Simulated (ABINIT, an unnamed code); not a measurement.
# Sr3AsN (Pm-3m): Bethe-Salpeter spectra with ABINIT, part 3 of 3

Aim: the absorption spectrum of Sr3AsN (Pm-3m) with electron-hole interaction, and what each part of the kernel does.

ABINIT 10.8.3 and the unnamed code; PBEsol and many-body steps on it, plane waves. Known limits of the many-body steps: not at the basis limit; screening runs away on this mesh; no spin-orbit coupling; coarse k mesh; bindings not settled in the k mesh.

So far. Step 12 (Empty states on the mesh, 4×4×4 mesh, 46 bands): On this mesh the gap is 0.663 eV.

## (14) Window without empty bands

Level of this step: Bethe-Salpeter equation on PBEsol with a scissors shift, plane waves, norm-conserving pseudopotentials (ABINIT).

run.abi reads:

```
acell 3*1.0 Angstrom
rprim 
  5.095669390000 0.000000000000 0.000000000000
  0.000000000000 5.095669390000 0.000000000000
  0.000000000000 0.000000000000 5.095669390000
ntypat 3
znucl 38 33 7
natom 5
typat 1 1 1 2 3
xred 
  0.000000000000 0.500000000000 0.500000000000
  0.500000000000 0.000000000000 0.500000000000
  0.500000000000 0.500000000000 0.000000000000
  0.000000000000 0.000000000000 0.000000000000
  0.500000000000 0.500000000000 0.500000000000
pp_dirpath "pseudos"
pseudos "Sr.upf, As.upf, N.upf"
ecut 44
ngkpt 2 2 2
nshiftk 1
shiftk 0 0 0
kptopt 1
chksymbreak 0
istwfk *1
occopt 1
irdwfk 1
optdriver 99
bs_calctype 1
mbpt_sciss 0.105 eV
bs_loband 24
nband 29
bs_exchange_term 1
bs_coulomb_term 11
bs_coupling 0
bs_algorithm 1
bs_freq_mesh 0 4 0.05 eV
zcut 0.15 eV
ecuteps 3.6
ecutwfn 22
inclvkb 2
irdscr 1
indata_prefix "in"
outdata_prefix "out"
tmpdata_prefix "tmp"
```

Launch:

```console
$ OMP_NUM_THREADS=1 mpirun -n 4 abinit run.abi > log
```

Numbers of over 12 decimals in the logs are rounded to 6 here.

What it wrote:

```text
.Version 10.8.3 of ABINIT. v10.8.2 released Aug 2026.

 Symmetries : space group Pm -3 m (#221); Bravais cP (primitive cubic)
================================================================================
 Values of the parameters that define the memory need of the present run
     intxc =       0    ionmov =       0      iscf =       7    lmnmax =       6
     lnmax =       6     mgfft =      45  mpssoang =       3    mqgrid =    3001
     natom =       5  nloc_mem =       1    nspden =       1   nspinor =       1
    nsppol =       1      nsym =      48    n1xccc =    2501    ntypat =       3
    occopt =       1   xclevel =       2
-    mband =          29        mffmem =           1         mkmem =           1
       mpw =        4436          nfft =       91125          nkpt =           4
================================================================================
  Rough estimation (10% accuracy) of disk space for files :
================================================================================

--------------------------------------------------------------------------------
------------- Echo of variables that govern the present computation ------------
--------------------------------------------------------------------------------
 -outvars: echo values of preprocessed input variables --------
            acell      1.8897261259E+00  1.8897261259E+00  1.8897261259E+00 Bohr

     bs_algorithm           1
     bs_freq_mesh      0.00000000E+00  1.46997289E-01  1.83746611E-03 Hartree
        bs_loband          24
      chksymbreak           0
             ecut      2.20000000E+01 Hartree
          ecuteps      3.60000000E+00 Hartree
          ecutwfn      2.20000000E+01 Hartree
-          fftalg         312
           irdscr           1
[...]
- As Generated using ONCVPSP code by D. R. Hamann
- 33.00000  23.00000  180301                  znucl, zion, pspdat
12 -116133 2 -1 1342                          pspcod,pspxc,lmax,lloc,mmax
     nproj     2     2     2
  pspatm : epsatm=   24.49033745
         --- l  ekb(1:nproj) -->
[...]
pspatm: atomic psp has been read  and splines computed

- N Generated using ONCVPSP code by D. R. Hamann
-  7.00000   5.00000  180301                  znucl, zion, pspdat
12 -116133 1 -1 1058                          pspcod,pspxc,lmax,lloc,mmax
     nproj     2     2     0
  pspatm : epsatm=    5.26508482
         --- l  ekb(1:nproj) -->
             0    7.464189    0.625868
             1   -4.309714   -1.012941
 pspatm: atomic psp has been read  and splines computed

   3.89804762E+03                                ecore*ucvol(ha*bohr**3)
--------------------------------------------------------------------------------

 ==== K-mesh for the wavefunctions ====
 Number of points in the irreducible wedge :     4
 Reduced coordinates and weights :

     1)     0.00000000E+00  0.00000000E+00  0.00000000E+00       0.12500
     2)     5.00000000E-01  0.00000000E+00  0.00000000E+00       0.37500
     3)     5.00000000E-01  5.00000000E-01  0.00000000E+00       0.37500
[...]
Together with 48 symmetry operations and time-reversal symmetry
 yields     8 points in the full Brillouin Zone.

 ==== Q-mesh for the screening function ====
 Number of points in the irreducible wedge :     4
 Reduced coordinates and weights :

[...]
3)     5.00000000E-01  5.00000000E-01  0.00000000E+00       0.37500
     4)     5.00000000E-01  5.00000000E-01  5.00000000E-01       0.12500

 Together with 48 symmetry operations and time-reversal symmetry
 yields     8 points in the full Brillouin Zone.

--- !ERROR
message: |
    BSp%nbnds cannot be smaller than homo
    while BSp%nbnds = 29 and Dtset%nelect =    58.00

--- !ERROR
message: |
    BSp%nbnds cannot be smaller than homo
    while BSp%nbnds = 29 and Dtset%nelect =    58.00

--- from the log ---
BSp%nbnds cannot be smaller than homo
    while BSp%nbnds = 29 and Dtset%nelect =    58.00
```

Hardware: 4 MPI ranks of Arm Neoverse V2, shared host.

The run stopped with an error.

The program's words: BSp%nbnds cannot be smaller than homo while BSp%nbnds = 29 and Dtset%nelect =    58.00

The fault put into this input: window without empty bands.

## (15) The runs together

| run | mesh | transitions | broadening (eV) | direct gap (eV) | lowest state (eV) | binding (eV) | mesh cell's term (eV) | tallest peak (eV) | height |
| --- | --- | --- | --- | --- | --- | --- | --- | --- | --- |
| excitons | 2×2×2 | 528 | 0.15 | 0.508 | 0.518 | -0.010 | 0.023 | 0.50 | 234 |
| triplet (no exchange term) | 2×2×2 | 288 | 0.15 | 0.508 | 0.495 | 0.013 | 0.023 | - | - |
| beyond Tamm-Dancoff | 2×2×2 | 288 | 0.15 | 0.508 | 0.520 | -0.012 | 0.023 | 0.50 | 224 |
| model screening | 2×2×2 | 528 | 0.15 | 0.508 | - | - | 0.388 | 0.20 | 206 |
| denser, shifted k mesh (4×4×4) | 4×4×4 | 4608 | 0.15 | 0.768 | - | - | 0.194 | 3.80 | 9.36 |
| denser, shifted k mesh (4×4×4) | 4×4×4 | 4608 | 0.15 | 0.768 | - | - | 0.194 | 3.80 | 9.36 |

## (16) Outcome

| Property | Result |
| --- | --- |
| excitons | lowest state 0.518 eV (not settled in the k mesh) |
| triplet (no exchange term) | lowest state 0.495 eV (not settled in the k mesh) |
| beyond Tamm-Dancoff | lowest state 0.520 eV (not settled in the k mesh) |
| model screening | tallest peak 0.2 eV |
| denser, shifted k mesh (4×4×4) | tallest peak 3.8 eV |
| denser, shifted k mesh (4×4×4) | tallest peak 3.8 eV |

What this shows: On the 2×2×2 mesh the lowest exciton lies at 0.518 eV, -0.010 eV below the direct gap; one cell of the mesh carries a screened Coulomb term of 0.02 eV, so this binding is not shown settled. Triplet (no exchange term), against «excitons (2×2×2)»: the lowest state moves by −0.023 eV (keys changed: nband, bs_exchange_term and bs_freq_mesh). Triplets are dark. Beyond Tamm-Dancoff, against «excitons (2×2×2)»: the lowest state stays within 0.01 eV (keys changed: nband, bs_coupling and bs_freq_mesh). Model screening, against «excitons (2×2×2)»: the tallest peak goes from 0.50 eV to 0.20 eV (keys changed: bs_coulomb_term, bs_algorithm, irdscr, mdf_epsinf, irdden, bs_haydock_niter and bs_haydock_tol). Denser, shifted k mesh (4×4×4), against «model screening (2×2×2)»: the tallest peak goes from 0.20 eV to 3.80 eV (keys changed: ngkpt, shiftk, kptopt, nband, ecuteps and the band window). Denser, shifted k mesh (4×4×4), against «denser, shifted k mesh (4×4×4)»: the tallest peak stays. For «beyond Tamm-Dancoff» the program prints the energy to 0.01 eV alone, so further digits and smaller shifts mean nothing. Lines within a few meV of each other can be one level split by numerical noise, or distinct levels. Screening is static and electronic alone, and only transitions inside the band window count. The 2×2×2 mesh is coarse for this cell, which bears on the long-range parts of exchange and screening. The many-body steps are scalar-relativistic: spin-orbit coupling is not in them.

[Paths, hosts, dates, memory and timing lines, banners, echoed tables and standing remarks are left out of the program output.]

[Logs are printed without paths, hosts, clocks, repeated set-up lines and the standing remarks that a program may print on its own settings, such as how far it seeks lower states.]

[Runs of the session that timed out or met a known fault of the program may be left out.]

[Hosts, paths, dates, database ids (printed as entryN), source tags and the programs' standing remarks are cut or masked in the printed files.]

[G0W0 gaps are taken among the corrected bands and points alone; a level outside them can change the order at an edge.]

[Where the unnamed code stands beside ABINIT at settings called matched, ABINIT's density can come from a denser mesh and the files from another edition; pairs whose starting gaps differed by over 0.03 eV were left out, so agreement reads better than it is.]
